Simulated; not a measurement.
## Collinear magnetic orders of GdIn5Rh: cost of one run

PBE with U = 4.8 eV on Gd f; plane-wave spin-polarised DFT, collinear, default PAW files, self-consistent single point. The cell holds 14 atoms.

This order needs a doubled cell of 14 atoms.

File input.yaml:

```yaml
crystal:
  lattice:
    - [9.29170258, 0.0, 0.0]
    - [4.64585129, 4.64585129, 0.0]
    - [0.0, 0.0, 7.47232489]
  atoms:
    - { symbol: Gd, position: [0.0, 0.0, 0.0], spin: 7.0 }
    - { symbol: Gd, position: [0.5, 0.0, 0.0], spin: -7.0 }
    - { symbol: In, position: [0.75, 0.5, 0.30212564] }
[... 5 atom lines left out ...]
    - { symbol: In, position: [0.25, 0.0, 0.69787436] }
    - { symbol: In, position: [0.75, 0.0, 0.69787436] }
    - { symbol: In, position: [0.0, 0.5, 0.0] }
    - { symbol: In, position: [0.5, 0.5, 0.0] }
    - { symbol: Rh, position: [0.0, 0.0, 0.5] }
    - { symbol: Rh, position: [0.5, 0.0, 0.5] }
magnetization:
  spin_polarized: true
kpoints:
  mp_grid: { grid: [5, 10, 6] }
hamiltonian:
  xc: pbe
  hubbard:
    sites: [{ species: Gd, l: f, u_eff: 4.8 }]
    projectors: ortho-atomic
scf:
  occupations: { method: fermi_dirac, width: 0.1 }
  lower_state_search: "off"
checkpoint:
  write: ground.run
  compress: false
  write_wavefunctions: false
  write_every: 100000
```

Run with:

```sh
> dft run input.yaml --threads 4 --pin off --max-ram 8192MiB --backend cpu --events-out ev --progress --plain --runs-dir out
```

The cutoff in use is 420 eV. For reference, a run of the same kind (7 atoms, 84 k-points, 65 bands, 3,169 plane waves and two spins; 20 SCF cycles) took 95 s and 1.7 GiB on the same hardware.

What time and memory should one allow on 4 threads of Arm Neoverse V1, shared host?

A cutoff of 420 eV is a sphere of radius 10.5 Å⁻¹, so a cell of 323 Å³ holds about V·G³/6π² = 6,304 plane waves. Symmetry cuts the 5×10×6 mesh from 300 to 48 points. The run has 48 k-points, 129 bands, 6,325 plane waves and two spins. Taking the work of a cycle as k-points × spins × bands × plane waves, that is 2.3 times the reference, or 3.6 min at the reference's 20 cycles. The run needed as many. One copy of the wavefunctions takes 1.2 GiB at 16 bytes a coefficient, against 0.52 GiB in the reference; grids, projectors and work arrays come on top. Measured: about 97 s, with a peak of 3.6 GiB. The run was quicker than this simple count says.

[Logs and program files are shortened in this print: banners, set-up blocks, solver, clock and traceback lines can be left out without a mark of their own.]

[Logs are printed without paths, hosts, clocks, repeated set-up lines and the standing remarks that a program may print on its own settings, such as how far it seeks lower states.]

[Hosts, paths, dates, database ids (printed as entryN), source tags and the programs' standing remarks are cut or masked in the printed files.]

[Where a cell is said to come from a database of computed structures, the database is the Materials Project.]
